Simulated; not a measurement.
**MgIn2O4 (Fd-3m): G0W0 under other settings**

Aim: change settings of a G0W0 run on MgIn2O4 (Fd-3m) and see what moves.

Calculated with an electronic-structure code; G0W0 on LDA, plane waves, PAW.

**1. Starting point**

The structure is cubic, space group Fd-3m (No. 227). Conventional cell: a = 9.060 Å, b = 9.060 Å, c = 9.060 Å, α = 90.00°, β = 90.00°, γ = 90.00°. Nearest to Mg lie 4 O at 2.05 Å. Nearest to In lie 6 O at 2.21 Å. Nearest to O lie 1 Mg at 2.05 Å and 3 In at 2.21 Å. Farther neighbours and most contacts between anions are not listed.

The cell and positions are those that the Materials Project relaxed with its own functionals (PBE, PBE+U or r2SCAN), kept fixed. The default PAW set here is soft_2. Its files were made with PBE.

**2. The base run: 2×2×2 mesh, 473 empty bands, screening to 108 eV**

Now the one-shot GW correction: screening in the RPA, then the self-energy of the levels asked for.

Contents of input.yaml:

```yaml
crystal:
  lattice:
    - [0.0, 4.529841, 4.529841]
    - [4.529841, 0.0, 4.529841]
    - [4.529841, 4.529841, 0.0]
  atoms:
    - { symbol: Mg, position: [0.75, 0.75, 0.75] }
    - { symbol: Mg, position: [0.5, 0.5, 0.5] }
    - { symbol: In, position: [0.625, 0.125, 0.125] }
    - { symbol: In, position: [0.125, 0.125, 0.125] }
    - { symbol: In, position: [0.125, 0.625, 0.125] }
    - { symbol: In, position: [0.125, 0.125, 0.625] }
    - { symbol: O, position: [0.369122, 0.369122, 0.369122] }
    - { symbol: O, position: [0.357366, 0.880878, 0.880878] }
    - { symbol: O, position: [0.880878, 0.880878, 0.357366] }
    - { symbol: O, position: [0.880878, 0.357366, 0.880878] }
    - { symbol: O, position: [0.369122, 0.369122, 0.892634] }
    - { symbol: O, position: [0.369122, 0.892634, 0.369122] }
    - { symbol: O, position: [0.880878, 0.880878, 0.880878] }
    - { symbol: O, position: [0.892634, 0.369122, 0.369122] }
kpoints:
  mp_grid: { grid: [2, 2, 2] }
hamiltonian:
  xc: lda
scf:
  occupations: { method: fixed }
gw:
  n_empty_bands: 473
  ecut_chi: 108
  qp_bands: [v4, c4]
  qp_kpoints: band_edges
  screening: { model: contour_deformation }
```

Run with:

```sh
> dft run input.yaml --threads 3 --pin off --max-ram 92160MiB --backend cuda --events-out ev --progress --plain --runs-dir out --devices 1 --max-vram 13GiB
```

Numbers of over 12 decimals in the logs are rounded to 6 here.

The log of the run:

```text
GPUs: using 1 of 1 available (devices: 1).
Engine: dft, x86_64-unknown-linux-gnu
Pseudopotentials: kind: paw
Pseudopotential: Mg, paw, valence charge 10, recommended cutoff 420 eV (normal), Mg.paw
Pseudopotential: In, paw, valence charge 13, recommended cutoff 420 eV (normal), In.paw
Pseudopotential: O, paw, valence charge 6, recommended cutoff 420 eV (normal), O.paw
Functional definition: SPW92
  exchange = slater_x
  correlation = pw_c
device memory: the entry about to start is reckoned to put 4.2 GiB on a device that reports 43.6 GiB free (of which the cap on the GPU budget leaves the run 13.0 GiB)
GPU FFT provider: cuFFT
GPU libraries: cuBLAS 13.8.2, cuFFT 12.4.0, cuSOLVER 12.3.4
Crystal: 14 atoms, lattice volume = 185.900 Å³
Basis set: ecut = 420 eV, 3695 PW (Γ)
Bands: 74, of which v1, the nominal top of the filled ones, is band 60 counted from 1 (59 counted from 0)
Symmetry: 48 space group operations
Space group: Fd-3m (ITA 227), of the structure as read, at distance tolerance 5.7e-5 Å
k-points: 3 of 8
Non-local potential: Mg, projectors of the file, l = 0: 3, l = 1: 2, l = 2: 1
Non-local potential: In, projectors of the file, l = 0: 2, l = 1: 2, l = 2: 2, l = 3: 2
Non-local potential: O, projectors of the file, l = 0: 2, l = 1: 2, l = 2: 1
PAW form: soft (Blöchl's): semilocal exchange-correlation on the pseudo side does not see the compensation charge
PAW frozen core: Mg, regenerated for the run's functional, and the local potential with it (the file was generated under x = pbe(κ = 0.804, μ = 0.219515), c = pbe(β = 0.066725))
PAW frozen core: In, regenerated for the run's functional, and the local potential with it (the file was generated under x = pbe(κ = 0.804, μ = 0.219515), c = pbe(β = 0.066725))
PAW frozen core: O, regenerated for the run's functional, and the local potential with it (the file was generated under x = pbe(κ = 0.804, μ = 0.219515), c = pbe(β = 0.066725))
PAW one-centre angular grid: Mg, 110 points (default); XC on 64 Gauss nodes
PAW one-centre angular grid: In, 590 points (default); XC on 64 Gauss nodes
PAW one-centre angular grid: O, 110 points (default); XC on 64 Gauss nodes
Initial density: superposition of atomic densities (neutral atoms: chi_scale 0, normalization atom), corrected by the library's trained network
Initial wavefunctions: pseudopotential atomic-orbital guess
GPU buffer pool allocated for 91125 grid points (all kernels)
GPU transforms: local potential and band sums: pruned to the plane-wave sphere, on 45×45×45
Functional: x = slater, c = lda
SCF iter   1: F=—  HF=-30080.681723 eV  |F-HF|=—  |Δ(HF+E_count)|=         —  Δρ=1.81e-2  dr2=5.28e-1  ethr=1.77e-3  ⟨swp⟩=5.0  Hψ=790  notcnv=0  defer=34
[...]
NSCF: frozen V_eff on 1 k-points
device memory: the entry about to start is reckoned to put 1.3 GiB on a device that reports 43.3 GiB free (of which the cap on the GPU budget leaves the run 13.0 GiB)
NSCF: frozen V_eff on 1 k-points
SCF converged after 7 iterations
Free energy (F): -30080.525477 eV
Harris-Foulkes:  -30080.525477 eV  (|F-HF|=1.34e-9)
Internal energy: -30080.525477 eV  (E = F + TS)
E sigma→0 (E₀):  -30080.525477 eV
Fermi energy:    6.749775 eV
--- Per-component energies (eV) ---
  E_band       = -779.989749
  E_kinetic    = 2523.310630
  E_local      = -10171.526952  (includes V_loc(G=0)·N_el)
  E_nonlocal   = 2086.839536
  E_hartree    = 3798.204805
  E_xc         = -1484.143775
  E_vxc        = -1216.969080  (∫ρ·V_xc dr)
  E_paw        = -17802.908726  (= ΣΔE_a)
  E_vpaw       = -1598.075423  (= ΣTr[D̂ρ^β])
  E_aug_tail   = 0.019683  (compensation charges beyond the density's cutoff)
  E_ewald      = -9032.535153
  E_core_change = 2.214476  (= ΣΔE_core)
  E_smearing   = -0.000000  (= −TS)
  E_closure    = -0.000000  (closes the sum)
  Σ components = -30080.525477   (vs F -30080.525477, Δ=0.00e0)
--- Band table (eV) ---
  k-point 0: bands = [... 56 lower, 6.6849, 6.7498, 6.7498, 6.7498, 8.4309, 11.9174, 11.9174, 11.9174, ... 10 higher]
  k-point 1: bands = [... 56 lower, 6.1987, 6.4682, 6.6861, 6.6861, 10.7259, 11.3837, 12.8434, 12.8434, ... 10 higher]
  k-point 2: bands = [... 56 lower, 6.3080, 6.3080, 6.6458, 6.6458, 11.4828, 11.4828, 12.9939, 12.9939, ... 10 higher]
--- G₀W₀: contour deformation, 7 samples at zero and on the imaginary axis and 2 off it, 8 q-points, 473 empty bands' worth ---
  eigenvalues of the whole cell's RPA ε∞ on this k-mesh (on a slab, of 1 + 4πα/V) = 4.9978, 4.9978, 4.9978; static W/v taken at q = 0 is 0.200088
  bands read: the sum over 533 bands ends inside a degenerate multiplet in 1 slot, whose members it reads at an even weight; the widest, k=2: bands 533 to 534 (counted from 1) at 1/2 each
  gw.qp_kpoints: band_edges: 3 of 3 stored k-points solved, in 1 pass; an edge of the gap read off the rows below is read off those points alone
    ik  band        ε_KS         Σx   Σc(E_QP)       V_xc       Z   E_QP_lin       E_QP  E_QP is
     0    57      6.6849   -26.8325     4.6158   -21.7753  0.7291     6.2387     6.2435  root
     0    58      6.7498   -26.8084     4.6037   -21.7651  0.7293     6.3055     6.3102  root
     0    59      6.7498   -26.8084     4.6037   -21.7651  0.7293     6.3055     6.3102  root
     0    60      6.7498   -26.8084     4.6037   -21.7651  0.7293     6.3055     6.3102  root
     0    61      8.4309   -10.9628    -3.4337   -15.2448  0.7973     9.2944     9.2791  root
     0    62     11.9174    -9.6715    -4.3639   -15.2046  0.7976    13.1252    13.0866  root
     0    63     11.9174    -9.6715    -4.3639   -15.2046  0.7976    13.1252    13.0866  root
     0    64     11.9174    -9.6715    -4.3639   -15.2046  0.7976    13.1252    13.0866  root
[...]
2    61     11.4828   -13.9220    -3.7176   -18.8859  0.7707    12.7740    12.7291  root
     2    62     11.4828   -13.9220    -3.7176   -18.8859  0.7707    12.7740    12.7291  root
     2    63     12.9939   -13.8883    -4.4274   -19.7820  0.7639    14.5413    14.4602  root
     2    64     12.9939   -13.8883    -4.4274   -19.7820  0.7639    14.5413    14.4602  root
```

Run time: 14 s. Hardware: 1 × NVIDIA H100 80GB HBM3 (shared by 6 runs) with 3 threads of AMD EPYC 7R13 (Zen 3), shared host; peak memory 1.3 GiB; 9.4 s of CPU time.

The column dr2 measures how far the density is from self-consistency, as an energy; F and HF (Harris–Foulkes) agree once it is small.

This step gave:

```
bands summed                                 : 533
RPA ε∞ on this mesh (eigenvalues)            : 4.998, 4.998, 4.998
plane waves in the screening matrix          : 459
q-points in the mesh                         : 8
G0W0 gap on the mesh                         : 2.969 eV
k of the valence top                         : 0, 0, 0
k of the conduction bottom                   : 0, 0, 0
starting gap on the mesh                     : 1.681 eV
Z at the valence top                         : 0.7293
Z at the conduction bottom                   : 0.7973
least direct G0W0 gap on the computed points : 2.969 eV
```

The gap on the mesh goes from 1.68 eV to 2.97 eV, a correction of +1.29 eV. Between the two edge states, bare exchange in place of the xc potential would open the gap by 9.33 eV, and correlation takes back 8.04 eV.

**3. Variant: wavefunction cutoff**

input.yaml: that of step 2 with these lines changed.

```diff
@@ -27,4 +27,4 @@
 gw:
-  n_empty_bands: 473
-  ecut_chi: 108
+  n_empty_bands: 422
+  ecut_chi: 100
   qp_bands: [v4, c4]
@@ -32 +32,3 @@
   screening: { model: contour_deformation }
+basis:
+  ecutwfc: 700
```

The log of the run:

```text
GPUs: using 1 of 1 available (devices: 1).
[...]
GPU FFT provider: cuFFT
GPU libraries: cuBLAS 13.8.2, cuFFT 12.4.0, cuSOLVER 12.3.4
Crystal: 14 atoms, lattice volume = 185.900 Å³
Basis set: ecut = 700 eV, 7799 PW (Γ)
Bands: 74, of which v1, the nominal top of the filled ones, is band 60 counted from 1 (59 counted from 0)
[... 1 set-up line as in the run before ...]
[...]
k-points: 3 of 8
[...]
GPU buffer pool allocated for 216000 grid points (all kernels)
[...]
SCF iter   1: F=—  HF=-30080.765359 eV  |F-HF|=—  |Δ(HF+E_count)|=         —  Δρ=1.80e-2  dr2=5.22e-1  ethr=1.77e-3  ⟨swp⟩=4.3  Hψ=806  notcnv=0  defer=34
[...]
SCF iter   7: F=-30080.611033 eV  HF=-30080.611033 eV  |F-HF|=1.63e-9  |Δ(HF+E_count)|=   6.01e-8  Δρ=2.93e-6  dr2=1.05e-8  ethr=8.33e-11  ⟨swp⟩=10.3  Hψ=871  notcnv=0
SCF 1 converged in 7 iterations: F = -30080.611033 eV  dr2 = 1.05e-8
[...]
NSCF: frozen V_eff on 3 k-points
[...]
G₀W₀ screening: q 1/3
[... further progress lines ...]
[...]
SCF converged after 7 iterations
Free energy (F): -30080.611033 eV
[...]
Internal energy: -30080.611033 eV  (E = F + TS)
E sigma→0 (E₀):  -30080.611033 eV
Fermi energy:    6.750916 eV
[...]
--- Band table (eV) ---
  k-point 0: bands = [... 56 lower, 6.6860, 6.7509, 6.7509, 6.7509, 8.4324, 11.9181, 11.9181, 11.9181, ... 10 higher]
  k-point 1: bands = [... 56 lower, 6.1991, 6.4688, 6.6865, 6.6865, 10.7277, 11.3852, 12.8446, 12.8446, ... 10 higher]
  k-point 2: bands = [... 56 lower, 6.3079, 6.3079, 6.6458, 6.6458, 11.4842, 11.4842, 12.9950, 12.9950, ... 10 higher]
[...]
0    57      6.6860   -26.8330     4.6497   -21.7772  0.7299     6.2758     6.2799  root
     0    58      6.7509   -26.8084     4.6385   -21.7666  0.7301     6.3437     6.3477  root
     0    59      6.7509   -26.8084     4.6385   -21.7666  0.7301     6.3437     6.3477  root
     0    60      6.7509   -26.8084     4.6385   -21.7666  0.7301     6.3437     6.3477  root
     0    61      8.4324   -10.9616    -3.4230   -15.2443  0.7979     9.3078     9.2921  root
     0    62     11.9181    -9.6701    -4.3402   -15.2034  0.7978    13.1518    13.1111  root
     0    63     11.9181    -9.6701    -4.3402   -15.2034  0.7978    13.1518    13.1111  root
     0    64     11.9181    -9.6701    -4.3402   -15.2034  0.7978    13.1518    13.1111  root
[...]
2    61     11.4842   -13.9223    -3.6909   -18.8878  0.7712    12.8064    12.7588  root
     2    62     11.4842   -13.9223    -3.6909   -18.8878  0.7712    12.8064    12.7588  root
     2    63     12.9950   -13.8898    -4.3968   -19.7852  0.7643    14.5815    14.4935  root
     2    64     12.9950   -13.8898    -4.3968   -19.7852  0.7643    14.5815    14.4935  root
```

The job ended after 14 s (1 × NVIDIA H100 80GB HBM3 (shared by 6 runs) with 3 threads; peak memory 1.5 GiB; 18 s of CPU time).

The G0W0 gap on the mesh is 2.944 eV.

Against the base:

```
              setting  base  variant
          empty bands   473      422
screening cutoff (eV)   108      100
         typed cutoff     -      700
```

```
                                    quantity  variant   base
                    starting gap on the mesh    1.682  1.681
                        G0W0 gap on the mesh    2.944  2.969
least direct G0W0 gap on the computed points    2.944  2.969
                        Z at the valence top    0.730  0.729
                  Z at the conduction bottom    0.798  0.797
```

**4. Variant: fewer bands**

input.yaml: that of step 3 with these lines changed.

```diff
@@ -27,4 +27,4 @@
 gw:
-  n_empty_bands: 422
-  ecut_chi: 100
+  n_empty_bands: 84
+  ecut_chi: 60
   qp_bands: [v4, c4]
@@ -32,3 +32 @@
   screening: { model: contour_deformation }
-basis:
-  ecutwfc: 700
```

The log of the run:

```text
GPUs: using 1 of 1 available (devices: 1).
[...]
GPU FFT provider: cuFFT
GPU libraries: cuBLAS 13.8.2, cuFFT 12.4.0, cuSOLVER 12.3.4
Crystal: 14 atoms, lattice volume = 185.900 Å³
Basis set: ecut = 420 eV, 3695 PW (Γ)
Bands: 74, of which v1, the nominal top of the filled ones, is band 60 counted from 1 (59 counted from 0)
[... 1 set-up line as in the run before ...]
[...]
k-points: 3 of 8
[...]
GPU buffer pool allocated for 91125 grid points (all kernels)
[...]
SCF iter   1: F=—  HF=-30080.681723 eV  |F-HF|=—  |Δ(HF+E_count)|=         —  Δρ=1.81e-2  dr2=5.28e-1  ethr=1.77e-3  ⟨swp⟩=5.0  Hψ=790  notcnv=0  defer=34
[...]
SCF iter   7: F=-30080.525477 eV  HF=-30080.525477 eV  |F-HF|=1.34e-9  |Δ(HF+E_count)|=   1.27e-8  Δρ=1.87e-6  dr2=3.63e-9  ethr=8.33e-11  ⟨swp⟩=10.0  Hψ=744  notcnv=0
SCF 1 converged in 7 iterations: F = -30080.525477 eV  dr2 = 3.63e-9
[...]
G₀W₀ screening: q 1/3
[... further progress lines ...]
[...]
SCF converged after 7 iterations
Free energy (F): -30080.525477 eV
[...]
Internal energy: -30080.525477 eV  (E = F + TS)
E sigma→0 (E₀):  -30080.525477 eV
Fermi energy:    6.749775 eV
[...]
--- Band table (eV) ---
  k-point 0: bands = [... 56 lower, 6.6849, 6.7498, 6.7498, 6.7498, 8.4309, 11.9174, 11.9174, 11.9174, ... 10 higher]
  k-point 1: bands = [... 56 lower, 6.1987, 6.4682, 6.6861, 6.6861, 10.7259, 11.3837, 12.8434, 12.8434, ... 10 higher]
  k-point 2: bands = [... 56 lower, 6.3080, 6.3080, 6.6458, 6.6458, 11.4828, 11.4828, 12.9939, 12.9939, ... 10 higher]
[...]
`?` marks the rows in doubt; gw_qp.tsv's column doubts and the gw_qp event give each row's grounds
[...]
0    57      6.6849   -26.8325     4.9705   -21.7753  0.7313     6.5981     6.5983  root
     0    58      6.7498   -26.8084     4.9632   -21.7651  0.7316     6.6696     6.6698  root
     0    59      6.7498   -26.8084     4.9632   -21.7651  0.7316     6.6696     6.6698  root
     0    60      6.7498   -26.8084     4.9632   -21.7651  0.7316     6.6696     6.6698  root
     0    61      8.4309   -10.9628    -3.0094   -15.2448  0.8006     9.7556     9.7035  root
     0    62     11.9174    -9.6715    -3.6438   -15.2046  0.7991    13.8626    13.8067  root
     0    63     11.9174    -9.6715    -3.6438   -15.2046  0.7991    13.8626    13.8067  root
     0    64     11.9174    -9.6715    -3.6438   -15.2046  0.7991    13.8626    13.8067  root
[...]
1    61     10.7259   -13.6218    -3.0646   -18.2847  0.7787    12.4857    12.3242  root ?
     1    62     11.3837   -11.9955    -3.2874   -16.8339  0.7828    13.0666    12.9347  root ?
[...]
2    61     11.4828   -13.9220    -3.1033   -18.8859  0.7738    13.3989    13.3434  root
     2    62     11.4828   -13.9220    -3.1033   -18.8859  0.7738    13.3989    13.3434  root
     2    63     12.9939   -13.8883    -3.6591   -19.7820  0.7672    15.3174    15.2286  root
     2    64     12.9939   -13.8883    -3.6591   -19.7820  0.7672    15.3174    15.2286  root
```

Run time: 13 s. Hardware: 1 × NVIDIA H100 80GB HBM3 (shared by 6 runs) with 3 threads; peak memory 1.1 GiB.

Against the base:

```
              setting  base  variant
          empty bands   473       84
screening cutoff (eV)   108       60
```

```
                                    quantity  variant   base
                    starting gap on the mesh    1.681  1.681
                        G0W0 gap on the mesh    3.034  2.969
least direct G0W0 gap on the computed points    3.034  2.969
                        Z at the valence top    0.732  0.729
                  Z at the conduction bottom    0.801  0.797
```

**5. Results**

| Quantity | Value |
| --- | --- |
| base | 2.97 eV, 14 s |
| wavefunction cutoff | 2.94 eV, 14 s |
| fewer bands | 3.03 eV, 13 s |

What this shows: Wavefunction cutoff: the gap moves by −0.02 eV (the plane-wave cutoff goes from 420 to 700 eV). The variant differs from the base in empty bands, screening cutoff and typed cutoff together, so the change can't be laid to one of them. Fewer bands: the gap moves by +0.06 eV; such settings are too crude to quote. The variant differs from the base in empty bands and screening cutoff together, so the change can't be laid to one of them. All runs here use a coarse mesh and modest cutoffs; they test settings and are not final values. The 2×2×2 mesh is coarse for this cell (its supercell is 13 Å along the shortest edge). The RPA ε∞ on it, from the LDA start, is 5.00; such meshes misread the long-range screening, most where the gap is narrow. The many-body steps are scalar-relativistic: spin-orbit coupling is not in them.

[Paths, hosts, dates, memory and timing lines, banners, echoed tables and standing remarks are left out of the program output.]

[Logs are printed without paths, hosts, clocks, repeated set-up lines and the standing remarks that a program may print on its own settings, such as how far it seeks lower states.]

[Runs of the session that timed out or met a known fault of the program may be left out.]

[Cells called generated may have been cut or substituted from an entry of the Crystallography Open Database or the Materials Project.]

[Hosts, paths, dates, database ids (printed as entryN), source tags and the programs' standing remarks are cut or masked in the printed files.]
